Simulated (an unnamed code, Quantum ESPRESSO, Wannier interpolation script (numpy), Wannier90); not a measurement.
# Berry curvature and Hall response of NiPt, part 2 of 3

How large a transverse current does the Berry curvature of NiPt drive, and how does it follow the filling?

Quantum ESPRESSO and Wannier90; PBE, plane waves, spinors with spin–orbit coupling; Wannier interpolation.

So far. Step 2 (Self-consistent run): The run ends ferromagnetic, in the typed pattern.

**7. Check of the interpolation**

Level of this step: PBE plane-wave DFT on spinors with spin-orbit coupling, PseudoDojo norm-conserving fully relativistic potentials; Wannier interpolation (Wannier90).

Before any sum the model is held against the path.

Contents of w.win:

```
(the same file with)
geninterp = true
```

On the command line:

```bash
$ OMP_NUM_THREADS=1 postw90.x w > geninterp.out
```

Log:

```text
[excerpt: banners, tables of k-points and intermediate centres left out]
                                    SYSTEM
                                    ------
                              Lattice Vectors (Ang)
                    a_1     1.353600   0.781501   4.229645
                    a_2    -1.353600   0.781501   4.229645
                    a_3     0.000000  -1.563002   4.229645
                   Unit Cell Volume:      26.84573  (Ang^3)
                        Reciprocal-Space Vectors (Ang^-1)
                    b_1     2.320917   1.339982   0.495170
                    b_2    -2.320917   1.339982   0.495170
                    b_3     0.000000  -2.679964   0.495170
 *----------------------------------------------------------------------------*
 |   Site       Fractional Coordinate          Cartesian Coordinate (Ang)     |
 +----------------------------------------------------------------------------+
 | ni   1   0.00000   0.00000   0.00000   |    0.00000   0.00000   0.00000    |
 | pt   1   0.50000   0.50000   0.50000   |    0.00000  -0.00000   6.34447    |
 *----------------------------------------------------------------------------*
 *-------------------------------- POSTW90 -----------------------------------*
 |  Number of Wannier Functions               :                36             |
 |  Number of electrons per state             :                 1             |
 |  Scissor shift applied to conduction bands :             0.000             |
 |  Number of valence bands                   :       not defined             |
 |  Fermi energy (eV)                         :             0.000             |
 |  Output verbosity (1=low, 5=high)          :                 1             |
 |  Timing Level (1=low, 5=high)              :                 1             |
[... cut ...]
 *----------------------------------------------------------------------------*
 *----------------------------------------------------------------------------*
 *------------------------Generic Band Interpolation--------------------------*
 |  Compute Properties at given k-points      :                 T             |
 |  Calculate band gradients                  :                 F             |
 |  Write data into a single file             :                 T             |
 *----------------------------------------------------------------------------*
 *---------------------------------- K-MESH ----------------------------------*
 +----------------------------------------------------------------------------+
 |                    Distance to Nearest-Neighbour Shells                    |
 |                    ------------------------------------                    |
 |          Shell             Distance (Ang^-1)          Multiplicity         |
 |          -----             -----------------          ------------         |
 +----------------------------------------------------------------------------+
 | The b-vectors are chosen automatically                                     |
 | The following shells are used:                       1,  2                 |
 +----------------------------------------------------------------------------+
 |                        Shell   # Nearest-Neighbours                        |
 |                        -----   --------------------                        |
 |                          1               2                                 |
 |                          2               6                                 |
 +----------------------------------------------------------------------------+
 | Completeness relation is fully satisfied [Eq. (B1), PRB 56, 12847 (1997)]  |
 +----------------------------------------------------------------------------+
 |                  b_k Vectors (Ang^-1) and Weights (Ang^2)                  |
 |                  ----------------------------------------                  |
 |            No.         b_k(x)      b_k(y)      b_k(z)        w_b           |
 |            ---        --------------------------------     --------        |
 +----------------------------------------------------------------------------+
 |                           b_k Directions (Ang^-1)                          |
 |                           -----------------------                          |
 |            No.           x           y           z                         |
 |            ---        --------------------------------                     |
 +----------------------------------------------------------------------------+
 Reading restart information from file w.chk :
 written on   at 05:28:28 ... done
 *---------------------------------------------------------------------------*
 |                      Generic Band Interpolation routines                  |
 *---------------------------------------------------------------------------*
 |                                All done.                                  |
 *---------------------------------------------------------------------------*
 *===========================================================================*
 *===========================================================================*
 All done: postw90 exiting
```

Wannier model against the run's bands. Electronic bands along the path, in eV, zero at the Fermi level; # counts the bands kept:

```csv
point,#17,#18,#19,#20,#21,#22,#23,#24
Γ,-0.77,-0.71,-0.56,-0.16,-0.15,-0.12,0.19,0.47
halfway,-1.38,-1.38,-0.88,-0.85,-0.84,-0.51,-0.16,0.08
T,-1.45,-1.45,-1.24,-1.11,-1.03,-0.87,-0.65,-0.56
halfway,-1.22,-1.20,-0.87,-0.44,-0.22,0.26,0.47,0.73
H2,-0.78,-0.49,0.00,0.18,4.75,4.86,4.91,5.04
halfway,-0.82,-0.54,-0.08,0.14,4.63,4.77,4.88,4.96
H0,-0.78,-0.49,0.00,0.18,4.75,4.86,4.91,5.04
halfway,-0.83,-0.77,-0.14,0.02,3.22,3.46,3.80,3.90
L,-0.81,0.06,0.22,0.35,1.38,1.85,3.63,3.70
halfway,-1.39,-1.03,-0.85,-0.81,-0.43,-0.04,4.14,4.43
Γ,-0.77,-0.71,-0.56,-0.16,-0.15,-0.12,0.19,0.47
```

The same for DFT:

```csv
point,#17,#18,#19,#20,#21,#22,#23,#24
Γ,-0.77,-0.71,-0.56,-0.16,-0.15,-0.12,0.19,0.47
T,-1.45,-1.45,-1.24,-1.11,-1.03,-0.87,-0.65,-0.56
H2,-0.79,-0.49,0.00,0.18,4.12,4.31,4.46,4.64
H0,-0.79,-0.49,0.00,0.18,4.12,4.31,4.46,4.64
L,-0.81,0.06,0.22,0.35,1.38,1.85,3.45,3.52
Γ,-0.77,-0.71,-0.56,-0.16,-0.15,-0.12,0.19,0.47
```

This step gave:

```
miss along the path near the Fermi energy, r.m.s.  : 0.0056 eV
miss along the path near the Fermi energy, largest : 0.076 eV
```

**8. Hall conductivity by postw90**

postw90 sums the same curvature point by point at zero temperature, here on a coarse mesh as a check of size and sign.

Contents of w.win:

```
(the same file with)
berry = true
berry_task = ahc
berry_kmesh = 18 18 18
berry_curv_adpt_kmesh = 5
berry_curv_adpt_kmesh_thresh = 50
fermi_energy_min = 19.7640
fermi_energy_max = 21.7640
fermi_energy_step = 0.1
```

On the command line:

```bash
$ OMP_NUM_THREADS=1 mpirun -n 4 postw90.x w > ahc.out
```

Log:

```text
[excerpt: banners, tables of k-points and intermediate centres left out]
                                    SYSTEM
                                    ------
                              Lattice Vectors (Ang)
                    a_1     1.353600   0.781501   4.229645
                    a_2    -1.353600   0.781501   4.229645
                    a_3     0.000000  -1.563002   4.229645
                   Unit Cell Volume:      26.84573  (Ang^3)
                        Reciprocal-Space Vectors (Ang^-1)
                    b_1     2.320917   1.339982   0.495170
                    b_2    -2.320917   1.339982   0.495170
                    b_3     0.000000  -2.679964   0.495170
 *----------------------------------------------------------------------------*
 |   Site       Fractional Coordinate          Cartesian Coordinate (Ang)     |
 +----------------------------------------------------------------------------+
 | ni   1   0.00000   0.00000   0.00000   |    0.00000   0.00000   0.00000    |
 | pt   1   0.50000   0.50000   0.50000   |    0.00000  -0.00000   6.34447    |
 *----------------------------------------------------------------------------*
 *-------------------------------- POSTW90 -----------------------------------*
 |  Number of Wannier Functions               :                36             |
 |  Number of electrons per state             :                 1             |
 |  Scissor shift applied to conduction bands :             0.000             |
 |  Number of valence bands                   :       not defined             |
 |  Fermi energy     :      21 steps from   19.764 to   21.764 eV             |
 |  Output verbosity (1=low, 5=high)          :                 1             |
 |  Timing Level (1=low, 5=high)              :                 1             |
[... cut ...]
 ==========     0.0000     0.0000    29.3681
 Fermi energy (ev):   20.7640
  Points triggering refinement:  219( 3.76%)
 AHC (S/cm)       x          y          z
 ==========    -0.0000     0.0002   259.0226
 Fermi energy (ev):   20.8640
  Points triggering refinement:  165( 2.83%)
 AHC (S/cm)       x          y          z
 ==========     0.0000    -0.0000   330.2541
 Fermi energy (ev):   20.9640
  Points triggering refinement:  147( 2.52%)
 AHC (S/cm)       x          y          z
 ==========    -0.0000     0.0000   608.0709
 Fermi energy (ev):   21.0640
  Points triggering refinement:  141( 2.42%)
 AHC (S/cm)       x          y          z
 ==========    -0.0000    -0.0000   521.6989
 Fermi energy (ev):   21.1640
  Points triggering refinement:  117( 2.01%)
 AHC (S/cm)       x          y          z
 ==========     0.0000    -0.0000   356.0545
 Fermi energy (ev):   21.2640
  Points triggering refinement:  102( 1.75%)
 AHC (S/cm)       x          y          z
 ==========    -0.0000    -0.0001   291.4723
 Fermi energy (ev):   21.3640
  Points triggering refinement:   84( 1.44%)
 AHC (S/cm)       x          y          z
 ==========    -0.0000    -0.0001   496.4576
 Fermi energy (ev):   21.4640
  Points triggering refinement:   60( 1.03%)
 AHC (S/cm)       x          y          z
 ==========    -0.0000    -0.0000   491.3072
 Fermi energy (ev):   21.5640
  Points triggering refinement:   24( 0.41%)
 AHC (S/cm)       x          y          z
 ==========    -0.0000    -0.0000   519.1848
 Fermi energy (ev):   21.6640
  Points triggering refinement:    6( 0.10%)
 AHC (S/cm)       x          y          z
 ==========    -0.0000     0.0000   385.8912
 Fermi energy (ev):   21.7640
  Points triggering refinement:    6( 0.10%)
 AHC (S/cm)       x          y          z
 ==========    -0.0000     0.0000   240.3768
 *===========================================================================*
 *===========================================================================*
 All done: postw90 exiting
```

T = 0 K, mesh [18, 18, 18]. The anomalous Hall conductivity, xy by shift of the Fermi energy, zero at the Fermi energy typed for the model:

```csv
shift of the Fermi energy (eV),"anomalous Hall conductivity, xy (S/cm)"
-1.000,-978
-0.900,-1314
-0.800,-2147
-0.700,-1432
-0.600,-888
-0.500,-1226
-0.400,-935
-0.300,-810
-0.200,-10.3
-0.100,29.4
0.000,259
0.100,330
0.200,608
0.300,522
0.400,356
0.500,292
0.600,496
0.700,491
0.800,519
0.900,386
1.000,240
```

The scan is centred on the Fermi energy typed for the model. At zero temperature and on this coarse mesh it is a rough check: at zero shift it gives (0, 0, 259) S/cm, and the dense sum at 300 K, made further on, gives (0, 0, 228).

[end of part 2 of 3]

[Logs and program files are shortened in this print: banners, set-up blocks, solver, clock and traceback lines can be left out without a mark of their own.]

[Logs are printed without paths, hosts, clocks, repeated set-up lines and the standing remarks that a program may print on its own settings, such as how far it seeks lower states.]

[Hosts, paths, dates, database ids (printed as entryN), source tags and the programs' standing remarks are cut or masked in the printed files.]

[Where a cell is said to come from a database of computed structures, the database is the Materials Project.]

[Lattice constants of own cells that a recipe calls measured were typed without a cited source.]

[This study's Quantum ESPRESSO runs used version 7.5.]
